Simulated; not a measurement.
# SiC (P6_3mc): Cl_C, q = +1, part 2 of 2

Aim: the structure, spin and electronic states of Cl_C in SiC (P6_3mc) with charge +1. The model is a cell of 108 host atoms with 1 C taken out and 1 Cl put in.

Plane-wave PAW DFT, r2SCAN; relaxation and single points of a defect supercell at fixed charge in a uniform background.

So far: The structure; Geometry, r2SCAN.

## (3) Levels and charges at this geometry

Level of this step: plane-wave PAW DFT, r2SCAN; single point of a charged defect supercell on the structure relaxed with r2SCAN; PAW set soft_1.

Defect states can disperse in a cell of this size, so the energy is taken again at a 2×2×2 shifted mesh, on the relaxed structure. This run also reports how far each state near the gap is spread, and the spin density at the nuclei.

The sampling is now a 2×2×2 shifted mesh.

Contents of qp1_M2.point/input.yaml:

```yaml
crystal:
  checkpoint: "../qp1_M2.relax.run"
  host: checkpoint
total_charge: 1
basis:
  ecutwfc: 500
  xc_grid: 2
hamiltonian:
  xc: r2scan
  pseudopotentials: { kind: paw, paw: { folder: soft_1 } }
kpoints:
  mp_grid: { grid: [2, 2, 2], shift: [0.5, 0.5, 0.5] }
magnetization:
  spin_polarized: true
  initial_magnetization: 2
  spin_locking: { lock_magnetization: hard }
scf:
  occupations: { method: fermi_dirac, width: 0.01 }
  max_iter: 60
output:
  forces: true
  eigenvalues: true
  charged_corrections:
    epsilon: [7.09, 7.09, 7.35]
    static_epsilon: [10.43, 10.43, 10.95]
    defect_position: [0.555556, 0.444444, 0.541528]
  eigenstates: { localisation: true }
  populations: true
  efg: {}
  band_densities: [{ bands: [v1, v1] }, { bands: [c1, c1] }]
  write_density: true
  write_potential: true
  volumetric_format: npy
  elf: true
checkpoint:
  read: "../qp1_M2.relax.run"
  write: "../qp1_M2.point.run"
  compress: false
  write_wavefunctions: false
  write_every: 100000
```

On the command line:

```sh
> dft run input.yaml --threads 4 --pin off --max-ram 15073MiB --backend cpu --events-out ev --progress --plain --runs-dir out
```

Numbers of over 12 decimals in the logs are rounded to 6 here.

The program printed:

```text
[...]
crystal.checkpoint: the structure is that of <dir>, a `relax` run, at its step 15: its result, under r2scan at a charge of 1 e; 108 atoms read, 0 with a starting moment; crystal.structure_sha256 for this input is
[...]
Crystal: 108 atoms, lattice volume = 1116.095 Å³
Basis set: ecut = 500 eV, 28399 PW (Γ), exchange–correlation on 144×144×240 points (8 copies of the dense FFT grid, shifted against one another)
Bands: 326, of which v1, the nominal top of the filled ones, is band 217 counted from 1 (216 counted from 0)
Symmetry: 1 space group operations
[...]
k-points: 4 of 8 (time reversal used)
[...]
Stability of the state it starts from, as read at its close in the collinear treatment: not read, because the mixer in use, unlike msr1, does not test its closes by its own steps (another_mixer); its run was given moments
Starting moments: Σ|m| = 2 μB on 108 of 108 sites; this step starts from the density that it was given
[...]
SCF iter  11: F=-48968.749446 eV  HF=-48968.749446 eV  |F-HF|=1.56e-9  |Δ(HF+E_count)|=   2.66e-9  Δρ=6.71e-7 (↑6.71e-7 ↓6.30e-7)  dr2=1.58e-8  dr2_τ=5.69e-11  dr2_m=2.37e-10  M=2.000 μB ∫|m|=2.184 μB  ethr=9.10e-12  ⟨swp⟩=7.5  Hψ=12632  notcnv=0
SCF 1 converged in 11 iterations: F = -48968.749446 eV  dr2 = 1.58e-8
[...]
this state was not tested for a lower state beside it, because the mixer in use, unlike msr1, does not test its closes by its own steps (another_mixer; see scf.mixing.algorithm and scf.lower_state_search)
SCF converged after 11 iterations
Magnetization: 2.0000 μB (218.0000 up, 216.0000 down)
Absolute magnetization: 2.1891 μB (∫|ρ↑−ρ↓|, with the PAW one-centre terms)
[...]
Per-site moments (μB) at R_I (Å): [(0.0017101, 0.773992), (0.000842207, 0.769475), (0.00521896, 0.771649), [... 105 left out ...]
Free energy (F): -48968.749446 eV
[...]
Internal energy: -48968.749446 eV  (E = F + TS)
E sigma→0 (E₀):  -48968.749446 eV
Fermi energy:    11.706119 (↑ 11.909393, ↓ 10.625506) eV
[...]
--- Forces (eV/Å), atoms counted from 1 ---
  atom   1  Si     0.02682046    -0.00415620     0.04590556
  atom   2  Si    -0.03218543    -0.00177902     0.04880221
  [... 8 atoms left out ...]
  atom  11  C     -0.09149384     0.09177383    -0.09762799
  [... 35 atoms left out ...]
  atom  47  C      0.04175440     0.01814799    -0.05452113
  [... 3 atoms left out ...]
  atom  51  Si     0.03795576    -0.00915707     0.18690869
  [... 1 atom left out ...]
  atom  53  Si     0.00602119    -0.01830004     0.02245706
  [... 5 atoms left out ...]
  atom  59  Cl     0.10745570    -0.06545924     0.07364018
  [... 11 atoms left out ...]
  atom  71  C     -0.07423974    -0.02861459    -0.06069395
  [... 17 atoms left out ...]
  atom  89  Si     0.08345902    -0.06888782     0.02305367
  [... 5 atoms left out ...]
  atom  95  C      0.01904002    -0.05373678    -0.08543129
  [... 5 atoms left out ...]
  atom 101  Si     0.02144588     0.01580697     0.01063443
  [... 5 atoms left out ...]
  atom 107  C     -0.12846280     0.03237964    -0.09776061
  [... 1 atom left out ...]
  max |Σ_I F_I| component: 1.60e-2 eV/Å
--- PAW observables at the nuclei: V_zz in 10²¹ V/m², potentials from the cell's mean, atoms counted from 1 ---
  [... 20 lines on atoms farther from the defect left out ...]
  atom  11  C  V_zz =    +0.457040   η = 0.8197   by run symmetry: allowed
            electrostatic potential = -418.245820 V   contact ρ = 865.611056 e/Å³   contact ρ_s (e/Å³): all electrons +0.068964, valence +0.065938
  [... 70 lines on atoms farther from the defect left out ...]
  atom  47  C  V_zz =    +0.472694   η = 0.3446   by run symmetry: allowed
[...]
atom  51  Si V_zz =    +6.766203   η = 0.0186   by run symmetry: allowed
[...]
atom  53  Si V_zz =   +11.495648   η = 0.0478   by run symmetry: allowed
[...]
atom  59  Cl V_zz =    -7.600016   η = 0.7192   by run symmetry: allowed
[...]
atom  71  C  V_zz =    +0.440556   η = 0.0560   by run symmetry: allowed
[...]
atom  89  Si V_zz =    +5.085918   η = 0.0396   by run symmetry: allowed
[...]
atom  95  C  V_zz =    +0.477938   η = 0.3616   by run symmetry: allowed
[...]
atom 101  Si V_zz =   +11.480936   η = 0.0476   by run symmetry: allowed
[...]
atom 107  C  V_zz =    +0.451175   η = 0.8391   by run symmetry: allowed
[...]
F Makov-Payne    = n/a  (the rows are of the electrons' constant alone; dft place-levels tells what screens the charge)
[...]
--- Band table (eV; the first three rows and the last of 8) ---
[...]
[... further k-points left out ...]
--- Löwdin populations: 108 sites ---
  site symbol       q [e]    m [muB]
     0     Si      2.9249     0.0073
     1     Si      2.9269     0.0026
  [... 8 atoms left out ...]
    10      C      4.9688     0.0061
  [... 35 atoms left out ...]
    46      C      4.9716     0.0357
  [... 3 atoms left out ...]
    50     Si      3.0751     0.3362
  [... 1 atom left out ...]
    52     Si      2.9333     0.0390
  [... 5 atoms left out ...]
    58     Cl      6.9229     0.0460
  [... 11 atoms left out ...]
    70      C      4.9794     0.0317
  [... 17 atoms left out ...]
    88     Si      3.1223     0.4151
  [... 5 atoms left out ...]
    94      C      4.9716     0.0364
  [... 5 atoms left out ...]
   100     Si      2.9333     0.0386
  [... 5 atoms left out ...]
   106      C      4.9689     0.0062
  [... 1 atom left out ...]
  spilling = 0.010665 (of n_electrons = 434.000000)
--- Band densities, each state counted as filled ---
  window                                       electrons  max residual (eV)  cut levels
  bands: [v1, v1]                    1.000000 + 1.000000             1.6e-4           0
  bands: [c1, c1]                    1.000000 + 1.000000             1.5e-4           0
```

The job ended after 3.4 min (4 threads of Intel Xeon 6975P-C (Granite Rapids), shared host; peak memory 9.2 GiB).

Under r2SCAN at a 2×2×2 shifted mesh the largest force component on this structure is 0.19 eV/Å, so it isn't at rest in these settings.

States next to the filling edge at the first k-point, on the run's own zero (eigenstates.tsv). The participation number counts the atoms that a state is spread over, of 108; bands count from 0.

```
spin  band  energy (eV)  occupation  participation  largest share on  share
down   210        8.795        1.00           60.7               C72   0.03
down   211        8.843        1.00           65.8               C94   0.03
down   212        8.978        1.00           73.5              C103   0.03
down   213        9.030        1.00           69.8               C84   0.03
down   214        9.121        1.00           64.4               C43   0.03
down   215        9.237        1.00           67.4               C24   0.03
down   216       11.872        0.00           45.1              Si51   0.07
down   217       12.293        0.00           77.0              Si89   0.05
down   218       12.532        0.00           73.4              Si64   0.02
down   219       12.628        0.00           86.1              Si89   0.02
down   220       12.775        0.00           76.9             Si101   0.04
  up   212        8.965        1.00           73.7              C103   0.03
  up   213        9.017        1.00           69.2               C84   0.03
  up   214        9.107        1.00           64.1               C43   0.03
  up   215        9.226        1.00           66.4               C24   0.03
  up   216       11.021        1.00           19.4              Si89   0.18
  up   217       11.656        1.00           26.7              Si51   0.13
  up   218       12.417        0.00           80.9              Si51   0.05
  up   219       12.464        0.00           78.4              Si40   0.02
  up   220       12.624        0.00           83.7             Si101   0.04
  up   221       12.727        0.00           76.1              Si53   0.04
  up   222       12.959        0.00           49.7              Si53   0.08
```

Under r2SCAN at the first k-point of a 2×2×2 shifted mesh, the highest filled state is spin up, spread over 27 of 108 atoms, and the lowest empty one, 0.22 eV above it, is spin down, spread over 45 of 108 atoms.

Valence electrons by atom (Löwdin), nearest atoms first, with the excess over far atoms of the same element, which can also hold differences between inequivalent host sites (the log counts sites from 0):

```
 atom  distance from the centre (Å)  electrons  excess
 Cl59                          0.03      6.923       -
Si101                          2.21      2.933   0.000
 Si53                          2.22      2.933   0.000
 Si51                          2.46      3.075   0.142
 Si89                          2.47      3.122   0.189
 C107                          3.09      4.969  -0.007
  C11                          3.09      4.969  -0.007
  C95                          3.09      4.972  -0.004
```

The largest moments in the atoms' spheres: Si89 0.08, Si51 0.07, Cl59 0.03, C95 0.02, C47 0.02, C83 0.02 μB.

Isotropic hyperfine couplings from the contact spin densities (Fermi contact term with core polarisation, no dipolar part), the largest:

```
atom  isotope  distance from the centre (Å)  contact spin density (e/Å³)  A (MHz)
Si89     29Si                          2.47                         1.31    -86.3
Si51     29Si                          2.46                         1.05    -68.9
Cl59     35Cl                          0.03                         1.90     61.8
Si50     29Si                          3.15                        0.467    -30.7
 C23      13C                          3.11                        0.275     22.9
 C71      13C                          3.10                        0.271     22.6
 C95      13C                          3.09                        0.238     19.8
 C47      13C                          3.10                        0.236     19.6
 C83      13C                          5.32                        0.207     17.2
Si14     29Si                          4.45                        0.244    -16.1
```

Spin density in the ac plane at fractional y = 0.444, through the centre, with atoms of Si and C and Cl within 0.45 Å of it.

Ten even steps from '0' (0.00 e/Å³) to '9' (0.19 e/Å³), each cell a mean:
```
00000000000000000000000000
00000000000000000000000000
00000000000000000000000000
00000000000000100000000000
00000000000024542100000000
00000000000037984100000000
00000000000001221000000000
00000000000000000000000000
00000000000000110000000000
00000000000000000000000000
00001000000011000000000000
00000100000000000000000111
00000000000000000000000000
00000000000000000000000000
00000000000000000000000000
00000000000000000000000000
00000000000000000000000000
00000000000000000000000000
00000000000000000000000000
00000000000000000000000000
00000000000000000000000000
00000000000000000000000000
00000000000000000000000000
00000000000000000000000000
```
Columns run along a (9.2 Å), rows up along c (15.1 Å). Atoms in or near the plane, at fractional coordinates: Si at (0.22, 0.33), Si at (0.22, 0.67), C at (0.22, 0.21), C at (0.22, 0.54), Si at (0.55, 0.33), Si at (0.56, 0.70), C at (0.55, 0.21), Cl at (0.55, 0.54), Si at (0.89, 0.33), Si at (0.89, 0.67), C at (0.89, 0.21), C at (0.89, 0.54).

Valence density in the ac plane at fractional y = 0.444, through the centre, with atoms of Si and C and Cl within 0.45 Å of it. It is the smooth field of the valence electrons, not physical close to the nuclei.

Ten even steps from '_' (0.0 e/Å³) to '@' (1.6 e/Å³), each cell a mean:
```
........__________......__________........__________
......____________......____________....____________
::----..________..----::..________::----::________..
--==--::________::--==--..______..::====::..______..
........__________........________........__________
......____________......................____________
::::::::........::::::::::..__..::::::::::........::
::::::::::____..::::::::::..__..::::::::::::..__..::
..__..............______..........______............
______..--++++--..______::==**++::________::++**==::
......--##@@@@**--..__::**@@**%%##::____..++@@@@@@==
::....--**%%%%**--....::++%%%%@@**::__..::==##%%##==
....................____..::::::..______............
......____________....______________________________
::::::::........::::::::..........::::::::..........
::::::::::____::::::::::::..__..::::::::::::..__..::
....................__................__............
______..--++++--..______::==**++::..______::==++==::
......--**@@@@##--......==%%@@@@++::....::++@@@@%%==
::....--**%%%%**--::..::==##%%##++::....::++%%%%##==
....................................................
......____________......____________....____________
::----..________..----::..________::----::________..
--====::________::--==--..______..::====::..______..
```
Columns run along a (9.2 Å), rows up along c (15.1 Å). Atoms in or near the plane, at fractional coordinates: Si at (0.22, 0.33), Si at (0.22, 0.67), C at (0.22, 0.21), C at (0.22, 0.54), Si at (0.55, 0.33), Si at (0.56, 0.70), C at (0.55, 0.21), Cl at (0.55, 0.54), Si at (0.89, 0.33), Si at (0.89, 0.67), C at (0.89, 0.21), C at (0.89, 0.54).

Electrostatic potential energy in the ac plane at fractional y = 0.444, through the centre, with atoms of Si and C and Cl within 0.45 Å of it. With pseudopotentials it is smooth inside the atoms' cores, unlike the true potential.

Values in eV, 13 rows by 16 columns, each cell a mean:
```
  7   7  11  12  12   9   7  10  12  12  10   7   8  11  12  11
  6   6  11  13  12   8   5   9  12  13  10   5   7  12  13  11
  6   5  10  11  11   8   5   8   9   9   8   5   7  11  11  10
 10  10   3  -7  -3   9   9  -1 -16 -15  -3   9   9  -2  -7   1
  9   9  -9 -12 -16   5  11   7  -7  -7   5  11   7 -15 -12 -12
 10  10   1 -18  -7  10  11   1 -21 -21   0  11  11  -5 -19  -2
  3   3   5  -5   0   6   5   4 -10 -10   5   9   8   3  -5   4
 10  10   9   6   8  10  10  10   6   5  10  11  10   8   6   9
  8   8 -12 -14 -18   4   9  -2 -19 -18  -5   9   5 -18 -14 -14
 11  11   3 -14  -4  10  11   8  -9 -11   7  11  10  -3 -14   1
  4   4   0 -19 -10   5   2   5 -14 -16   4   3   5  -8 -20  -2
  8   8  11  13  12  10   8  10  13  13  11   8   9  12  13  12
  5   4  10  12  12   7   3   8  12  12   9   3   6  11  12  11
```
Columns run along a (9.2 Å; values clipped at the 3rd and 97th percentile), rows up along c (15.1 Å). Atoms in or near the plane, at fractional coordinates: Si at (0.22, 0.33), Si at (0.22, 0.67), C at (0.22, 0.21), C at (0.22, 0.54), Si at (0.55, 0.33), Si at (0.56, 0.70), C at (0.55, 0.21), Cl at (0.55, 0.54), Si at (0.89, 0.33), Si at (0.89, 0.67), C at (0.89, 0.21), C at (0.89, 0.54).

From the caveats of place-levels on the r2SCAN run of this state at a 2×2×2 shifted mesh, each cut to its opening words:

- charge +1 (2 μB): it parts from the run at its places by a charge that spreads by about 2.5 Å along one vector (1.4 Å or more is wide), by its potential at epsilon [7.09, 7.09, [...]
- charge +1 (2 μB): its alignment with the host at atomic sites is doubtful: the mean over the far sites moves by -0.0513 eV from their farther parts to their nearer, more than [...]
- charge +1 (2 μB): its sublattices stand up to 0.0329 Å off the host's, which by the two runs' forces adds about +0.01 eV to its energy against the host's, and moves the band [...]
- charge +1 (2 μB): flagged: stability check not made

## (4) Outcome

| Item | Value |
| --- | --- |
| charge | +1 |
| total moment | 2.00 μB, locked in the input |
| energy over the lowest state of this charge, uncorrected | 0.21 eV |
| energy gained in the first finished relaxation of this state as set up | 10.43 eV, from the randomly displaced start |
| largest displacement from the ideal sites | 0.58 Å |
| neighbours of Cl59 | Si 2.21, Si 2.22, Si 2.44, Si 2.49, C 3.09, C 3.09, C 3.09, C 3.09, C 3.10, C 3.11, C 3.11, C 3.12, C 3.13, C 3.13 Å |
| correction by place-levels, image charge and alignment (r2SCAN) | 0.30 eV |
| move of Cl59 off its site | 0.02 Å |
| highest filled state at the first k-point | spin up, spread over 27 of 108 atoms |
| lowest empty state at the first k-point | 0.22 eV above it, spin down, spread over 45 of 108 atoms |

What this shows: At charge +1 the cell relaxes by 10.43 eV from its start (a figure that depends in part on that start) in its first finished relaxation; after the last one (r2SCAN) atoms stand up to 0.58 Å from the ideal sites; at the first k-point the highest filled state is spread over 27 of 108 atoms and the lowest empty one lies 0.22 eV above it. place-levels (r2SCAN) holds charge +1 at 0 μB (lowest) and 2 μB (0.22 eV over the lowest), and puts (+2/+1) at 1.62 eV and (+1/0) at 2.24 eV above the valence top, with a gap of 2.37 eV. Another run of this charge, with another spin or start, lies 0.21 eV lower under r2SCAN at a 2×2×2 shifted mesh, so this is not the ground state. The energy fell by 10.433 eV from the randomly displaced start; against the sites as typed, Si89 ends farthest off, by 0.58 Å, once the mean shift is taken out. What this leaves open: r2SCAN makes the gap too small and tends to spread out bound carriers; force components of up to 0.19 eV/Å remain in a run at the final settings.

[Logs are printed without paths, hosts, clocks, repeated set-up lines and the standing remarks that a program may print on its own settings, such as how far it seeks lower states.]

[Hosts, paths, dates, database ids (printed as entryN), source tags and the programs' standing remarks are cut or masked in the printed files.]

[A defect's name tells the site on which it was built; relaxed atoms can leave that site.]

[For some hosts the program warned that the k-mesh of the response run may be too coarse for force constants and the static dielectric constant; such warnings are not shown here.]
